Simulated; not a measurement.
Records of electronic-structure calculations.

**Ba2Fe2Se2OF2: which magnetic order is lowest**

The structure is tetragonal, space group I4/mmm (No. 139). Conventional cell: a = 4.195 Å, b = 4.195 Å, c = 19.522 Å, α = 90.00°, β = 90.00°, γ = 90.00°. Nearest to Ba lie 4 F at 2.62 Å and 1 O at 3.31 Å and 4 Se at 3.35 Å. Fe has 2 O at 2.10 Å and 4 Se at 2.73 Å nearest. Nearest to Se lie 4 Fe at 2.73 Å and 4 Ba at 3.35 Å. Nearest to O lie 4 Fe at 2.10 Å and 2 Ba at 3.31 Å. Nearest to F lie 4 Ba at 2.62 Å. Farther neighbours and most contacts between anions are not listed.

```
method                            : PBE with U = 4.5 eV on Fe d; plane-wave spin-polarised DFT, collinear, PAW, self-consistent single point; PAW set soft_1 (and 2 further levels or steps)
program                           : unnamed code
settings of one run               : cutoff 420 eV, 8×8×8 k-mesh, Fermi-Dirac occupations, smearing width 0.05 eV, start orbitals atoms, PAW set soft 1
cost                              : 4 runs, 18 min in all on 4 threads of Arm Neoverse V2, shared host (the runs of this entry)
notes                             : In doubt: couplings from runs with rigid moments are approximate, which bears on exchange couplings and what follows from them; warnings of the run leave room for a lower electronic state (in some of the runs), so energies may not be the lowest and differences between runs may mislead. Functional: PBE with U = 4.5 eV on Fe d. The cell is a database entry; whether it is the phase that this substance takes at low temperature was not checked, so the results belong to this structure alone. A coupling run on the lowest state with moments reads a negative rotation (-12 meV a cell at q = (0.25, -0.25, -0.25) of its cell, a point of a coarse mesh), so another order, collinear or not, may lie lower; [rest of the remark cut]
lowest state found                : antiferromagnetic (initial antiferro +−)
largest site moment in that state : 3.35 μB
net moment a cell in that state   : 0 μB
next state                        : ferromagnetic, 40.5 meV a magnetic atom higher
```

Of the runs that finished, the antiferromagnetic state from the start «antiferro +−» lies lowest, with moments up to 3.35 μB, 40 meV a magnetic atom below the next, a ferromagnetic state. The moments on Fe change by no more than 1 % between the orders, so they keep their size.

[Logs and program files are shortened in this print: banners, set-up blocks, solver, clock and traceback lines can be left out without a mark of their own.]

[Logs are printed without paths, hosts, clocks, repeated set-up lines and the standing remarks that a program may print on its own settings, such as how far it seeks lower states.]

[Hosts, paths, dates, database ids (printed as entryN), source tags and the programs' standing remarks are cut or masked in the printed files.]

[Where a cell is said to come from a database of computed structures, the database is the Materials Project.]
